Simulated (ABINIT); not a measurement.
**W (Tungsten): electron-phonon coupling**

Wanted: the coupling constant λ of W (Tungsten) at ambient pressure.

Calculated with ABINIT 10.8.3; DFT PBE, scalar-relativistic, plane waves, PseudoDojo norm-conserving pseudopotentials.

### Step 1. Set-up

It takes space group Im-3m (No. 229, cubic). Conventional cell: a = 3.165 Å, b = 3.165 Å, c = 3.165 Å, α = 90.00°, β = 90.00°, γ = 90.00°. Nearest to W lie 8 W at 2.74 Å.

### Step 2. A probe with smearing

A first run with smearing and empty bands tells whether the crystal has a gap, which decides between fixed occupations and smearing later on.

Input file probe.abi:

```
# ground state
tolvrs 1.0d-08
prtden 1
prtwf 1

# basis, mesh and filling
ecut 31.0
ngkpt 8 8 8
nshiftk 1
shiftk 0.0 0.0 0.0
istwfk *1
occopt 7
tsmear 0.005
nband 13
nstep 100
diemac 9.0
prtebands 0
prtgsr 0

# cell and atoms
acell 3*1.0 Angstrom
rprim 
    -1.582345 1.582345 1.582345
    1.582345 -1.582345 1.582345
    1.582345 1.582345 -1.582345
ntypat 1
znucl 74
natom 1
typat 1
xred 
    0.0 0.0 0.0
pp_dirpath "./pseudo"
pseudos "W.upf"
```

On the command line:

```console
> OMP_NUM_THREADS=1 mpirun -n 4 abinit probe.abi > probe.log
```

Numbers of over 12 decimals in the logs are rounded to 6 here.

probe.abo, the main output file:

```text
[banners, grids, parts of the stress and lines that vanish by symmetry left out]
- input  file    -> probe.abi
- output file    -> probe.abo
- root for input  files -> probei
[...]
Symmetries : space group Im -3 m (#229); Bravais cI (body-center cubic)
[...]
mpw =         935          nfft =       19683          nkpt =          29
[...]
== DATASET  1 ==================================================================
[...]
cutoff_energies: {ecut:  31.0, pawecutdg:  -1.0, }
[...]
ETOT  1  -75.830589658955    -7.583E+01 6.805E-01 2.028E+01
 ETOT  2  -75.852077801496    -2.149E-02 1.913E-02 2.593E+00
 ETOT  3  -75.852754601828    -6.768E-04 1.448E-03 1.071E-03
 ETOT  4  -75.852755028419    -4.266E-07 2.020E-03 1.082E-05
 ETOT  5  -75.852755031243    -2.825E-09 5.555E-04 1.166E-08
 ETOT  6  -75.852755031245    -1.293E-12 6.106E-04 1.001E-10
 At SCF step    6       vres2   =  1.00E-10 < tolvrs=  1.00E-08 =>converged.
[...]
sigma(1 1)= -2.02058245E-04  sigma(3 2)=  0.00000000E+00
  sigma(2 2)= -2.02058245E-04  sigma(3 1)=  0.00000000E+00
  sigma(3 3)= -2.02058245E-04  sigma(2 1)=  0.00000000E+00
[...]
convergence: {deltae: -1.293E-12, res2:  1.001E-10, residm:  6.106E-04, diffor: null, }
etotal    :  -7.58527550E+01
[...]
sigma(1 1)= -2.02058245E-04  sigma(3 2)=  0.00000000E+00
  sigma(2 2)= -2.02058245E-04  sigma(3 1)=  0.00000000E+00
  sigma(3 3)= -2.02058245E-04  sigma(2 1)=  0.00000000E+00
[...]
- sigma(1 1)= -5.94475880E+00  sigma(3 2)=  0.00000000E+00
- sigma(2 2)= -5.94475880E+00  sigma(3 1)=  0.00000000E+00
- sigma(3 3)= -5.94475880E+00  sigma(2 1)=  0.00000000E+00
[...]
fcart     -0.0000000000E+00 -0.0000000000E+00 -0.0000000000E+00
           strten     -2.0205824464E-04 -2.0205824464E-04 -2.0205824464E-04
================================================================================

[key lines of the parts left out:]
pressure_GPa:   5.9448E+00
```

Wall time 5.6 s (4 MPI ranks of Intel Xeon Platinum 8259CL at 2.50GHz (Skylake/Cascade Lake), shared host).

Numbers from this step:

```
volume per atom   : 15.85 Å³
pressure          : 5.945 GPa
gap on the k-mesh : 0 eV
```

No gap opens on this mesh, so smearing is kept; the printed pressure holds the stress of the finite basis too.

### Step 3. Relaxation

The harmonic expansion needs vanishing forces, and a free crystal bears no stress, so cell and atoms are brought to rest. Stress is more sensitive to the basis than forces are: the last 3 Ha under the cutoff are smoothed with ecutsm, and the cutoff is raised above that of the later runs.

Input file relax.abi:

```
# relaxation
ionmov 2
optcell 2
dilatmx 1.08
ntime 40
tolmxf 1.0d-05
tolvrs 1.0d-14
prtwf 0
prtden 0
chksymtnons 0

# basis, mesh and filling
ecut 39.0
ecutsm 3.0
ngkpt 12 12 12
nshiftk 1
shiftk 0.0 0.0 0.0
istwfk *1
occopt 7
tsmear 0.01
nband 13
nstep 100
diemac 1000000.0
prtebands 0
prtgsr 0

# cell and atoms
acell 3*1.0 Angstrom
rprim 
    -1.582345 1.582345 1.582345
    1.582345 -1.582345 1.582345
    1.582345 1.582345 -1.582345
ntypat 1
znucl 74
natom 1
typat 1
xred 
    0.0 0.0 0.0
pp_dirpath "./pseudo"
pseudos "W.upf"
```

On the command line:

```console
> OMP_NUM_THREADS=1 mpirun -n 4 abinit relax.abi > relax.log
```

relax.abo, the main output file:

```text
[banners, grids, parts of the stress and lines that vanish by symmetry left out]
- input  file    -> relax.abi
- output file    -> relax.abo
- root for input  files -> relaxi
[...]
Symmetries : space group Im -3 m (#229); Bravais cI (body-center cubic)
[...]
mpw =        1589          nfft =       32768          nkpt =          72
[...]
== DATASET  1 ==================================================================
[...]
cutoff_energies: {ecut:  39.0, pawecutdg:  -1.0, }
[...]
ETOT  1  -75.825648583156    -7.583E+01 5.554E-01 3.503E+01
 ETOT  2  -75.852580455610    -2.693E-02 1.407E-02 3.828E+00
 ETOT  3  -75.853195276888    -6.148E-04 4.502E-03 1.514E-03
 ETOT  4  -75.853195603594    -3.267E-07 2.033E-03 1.967E-05
 ETOT  5  -75.853195606835    -3.241E-09 6.701E-04 9.113E-08
[...]
At SCF step    8       vres2   =  8.94E-16 < tolvrs=  1.00E-14 =>converged.
[...]
sigma(1 1)= -1.96869768E-04  sigma(3 2)=  0.00000000E+00
  sigma(2 2)= -1.96869768E-04  sigma(3 1)=  0.00000000E+00
  sigma(3 3)= -1.96869768E-04  sigma(2 1)=  0.00000000E+00
[...]
convergence: {deltae: -6.537E-13, res2:  8.945E-16, residm:  5.850E-04, diffor: null, }
etotal    :  -7.58531956E+01
[...]
ETOT  1  -75.852575100152    -7.585E+01 4.978E-04 5.147E+00
[...]
At SCF step    8       vres2   =  5.91E-17 < tolvrs=  1.00E-14 =>converged.
[...]
sigma(1 1)= -8.25331504E-06  sigma(3 2)=  0.00000000E+00
  sigma(2 2)= -8.25331504E-06  sigma(3 1)=  0.00000000E+00
  sigma(3 3)= -8.25331504E-06  sigma(2 1)=  0.00000000E+00
[...]
convergence: {deltae:  2.061E-12, res2:  5.909E-17, residm:  4.759E-05, diffor: null, }
etotal    :  -7.58533885E+01
[...]
ETOT  1  -75.853387168707    -7.585E+01 2.583E-05 1.031E-02
[...]
At SCF step    7       vres2   =  5.88E-17 < tolvrs=  1.00E-14 =>converged.
[...]
sigma(1 1)= -1.78448702E-07  sigma(3 2)=  0.00000000E+00
  sigma(2 2)= -1.78448702E-07  sigma(3 1)=  0.00000000E+00
  sigma(3 3)= -1.78448702E-07  sigma(2 1)=  0.00000000E+00
[...]
convergence: {deltae:  1.052E-12, res2:  5.876E-17, residm:  5.664E-07, diffor: null, }
etotal    :  -7.58533888E+01
[...]
ETOT  1  -75.853388822332    -7.585E+01 2.994E-07 5.043E-06
[...]
ETOT  4  -75.853388823143    -1.990E-13 8.399E-08 2.964E-12
 ETOT  5  -75.853388823143     0.000E+00 3.181E-07 3.406E-15
 At SCF step    5       vres2   =  3.41E-15 < tolvrs=  1.00E-14 =>converged.
[...]
sigma(1 1)= -1.92747675E-10  sigma(3 2)=  0.00000000E+00
  sigma(2 2)= -1.92747675E-10  sigma(3 1)=  0.00000000E+00
  sigma(3 3)= -1.92747675E-10  sigma(2 1)=  0.00000000E+00
[...]
convergence: {deltae:  0.000E+00, res2:  3.406E-15, residm:  3.181E-07, diffor: null, }
etotal    :  -7.58533888E+01
[...]
At Broyd/MD step   4, gradients are converged :
[...]
sigma(1 1)= -1.92747675E-10  sigma(3 2)=  0.00000000E+00
  sigma(2 2)= -1.92747675E-10  sigma(3 1)=  0.00000000E+00
  sigma(3 3)= -1.92747675E-10  sigma(2 1)=  0.00000000E+00
[...]
- sigma(1 1)= -5.67083240E-06  sigma(3 2)=  0.00000000E+00
- sigma(2 2)= -5.67083240E-06  sigma(3 1)=  0.00000000E+00
- sigma(3 3)= -5.67083240E-06  sigma(2 1)=  0.00000000E+00
[...]
fcart     -0.0000000000E+00 -0.0000000000E+00 -0.0000000000E+00
           strten     -1.9274767546E-10 -1.9274767546E-10 -1.9274767546E-10
================================================================================

[key lines of the parts left out:]
pressure_GPa:   5.6708E-06
Total energy (etotal) [Ha]= -7.58533888231432E+01
```

Run time: 58 s. Hardware: 4 MPI ranks; 3.8 min of CPU time.

Relaxation path:

```tsv
step	energy less that of the first step (eV)	largest force (eV/Å)	volume (Å³)
1	0.0000	0.0000	15.85
2	-0.0052	0.0000	16.13
3	-0.0053	0.0000	16.14
4	-0.0053	0.0000	16.14
```

```tsv
conventional cell, symmetrised	before	after	change
a (Å)	3.165	3.184	+0.6 %
b (Å)	3.165	3.184	+0.6 %
c (Å)	3.165	3.184	+0.6 %
volume (Å³/atom)	15.85	16.14	+1.9 %
```

Final coordinates:

```cif
data_structure
_symmetry_space_group_name_H-M 'P 1'
_symmetry_Int_Tables_number 1
_cell_length_a 2.7576
_cell_length_b 2.7576
_cell_length_c 2.7576
_cell_angle_alpha 109.471
_cell_angle_beta 109.471
_cell_angle_gamma 109.471
_cell_volume 16.14
loop_
_atom_site_label
_atom_site_type_symbol
_atom_site_fract_x
_atom_site_fract_y
_atom_site_fract_z
_atom_site_occupancy
W1 W 0.00000 0.00000 0.00000 1
```

Read from the output:

| Item | Value |
| --- | --- |
| volume per atom | 16.14 Å³ |
| pressure | 5.67e-6 GPa |

The volume changes by +1.9 % in this run and stands +1.9 % from the first cell.

### Step 4. Self-consistent run for the response

First-order wavefunctions inherit every error of the ground state, hence the very tight tolvrs. Smearing stays on, as the first look found no gap above 0.3 eV.

Input file gs.abi:

```
# ground state
tolvrs 1.0d-16
prtden 1
prtwf 1

# basis, mesh and filling
ecut 31.0
ngkpt 12 12 12
nshiftk 1
shiftk 0.0 0.0 0.0
istwfk *1
occopt 7
tsmear 0.01
nband 13
nstep 100
diemac 1000000.0
prtebands 0
prtgsr 0

# cell and atoms
acell 3*1.0 Angstrom
rprim 
    -1.592116235 1.592116235 1.592116235
    1.592116235 -1.592116235 1.592116235
    1.592116235 1.592116235 -1.592116235
ntypat 1
znucl 74
natom 1
typat 1
xred 
    0.0 0.0 0.0
pp_dirpath "./pseudo"
pseudos "W.upf"
```

On the command line:

```console
> OMP_NUM_THREADS=1 mpirun -n 4 abinit gs.abi > gs.log
```

gs.abo, the main output file:

```text
[banners, grids, parts of the stress and lines that vanish by symmetry left out]
- input  file    -> gs.abi
- output file    -> gs.abo
- root for input  files -> gsi
[...]
Symmetries : space group Im -3 m (#229); Bravais cI (body-center cubic)
[...]
mpw =         935          nfft =       27000          nkpt =          72
[...]
== DATASET  1 ==================================================================
[...]
cutoff_energies: {ecut:  31.0, pawecutdg:  -1.0, }
[...]
ETOT  1  -75.827541193838    -7.583E+01 2.628E-01 2.994E+01
 ETOT  2  -75.852619082928    -2.508E-02 1.824E-01 3.345E+00
 ETOT  3  -75.853280824327    -6.617E-04 1.693E-02 1.317E-03
 ETOT  4  -75.853281270302    -4.460E-07 2.568E-03 1.746E-05
 ETOT  5  -75.853281273824    -3.521E-09 3.981E-04 8.908E-08
 ETOT  6  -75.853281273839    -1.501E-11 6.160E-04 2.338E-11
 ETOT  7  -75.853281273838     9.948E-13 2.596E-04 1.712E-13
 ETOT  8  -75.853281273838    -7.958E-13 2.368E-04 3.882E-15
 ETOT  9  -75.853281273838     6.963E-13 1.612E-04 6.194E-18
 At SCF step    9       vres2   =  6.19E-18 < tolvrs=  1.00E-16 =>converged.
[...]
sigma(1 1)=  7.70808833E-06  sigma(3 2)=  0.00000000E+00
  sigma(2 2)=  7.70808833E-06  sigma(3 1)=  0.00000000E+00
  sigma(3 3)=  7.70808833E-06  sigma(2 1)=  0.00000000E+00
[...]
convergence: {deltae:  6.963E-13, res2:  6.194E-18, residm:  1.612E-04, diffor: null, }
etotal    :  -7.58532813E+01
[...]
sigma(1 1)=  7.70808833E-06  sigma(3 2)=  0.00000000E+00
  sigma(2 2)=  7.70808833E-06  sigma(3 1)=  0.00000000E+00
  sigma(3 3)=  7.70808833E-06  sigma(2 1)=  0.00000000E+00
[...]
- sigma(1 1)=  2.26779788E-01  sigma(3 2)=  0.00000000E+00
- sigma(2 2)=  2.26779788E-01  sigma(3 1)=  0.00000000E+00
- sigma(3 3)=  2.26779788E-01  sigma(2 1)=  0.00000000E+00
[...]
fcart     -0.0000000000E+00 -0.0000000000E+00 -0.0000000000E+00
           strten      7.7080883269E-06  7.7080883269E-06  7.7080883269E-06
================================================================================

[key lines of the parts left out:]
pressure_GPa:  -2.2678E-01
```

The job ended after 13 s (4 MPI ranks; 51 s of CPU time).

Read from the output:

- pressure: -0.2268 GPa

The cell stands at -0.23 GPa: the relaxation ran with a smoothed and higher cutoff, and the difference is a stress of the finite basis.

[end of part 1 of 4]

[Host names and launcher messages were left out of these logs when they were recorded.]

[Logs are printed without paths, hosts, clocks, repeated set-up lines and the standing remarks that a program may print on its own settings, such as how far it seeks lower states.]

[Hosts, paths, dates, database ids (printed as entryN), source tags and the programs' standing remarks are cut or masked in the printed files.]
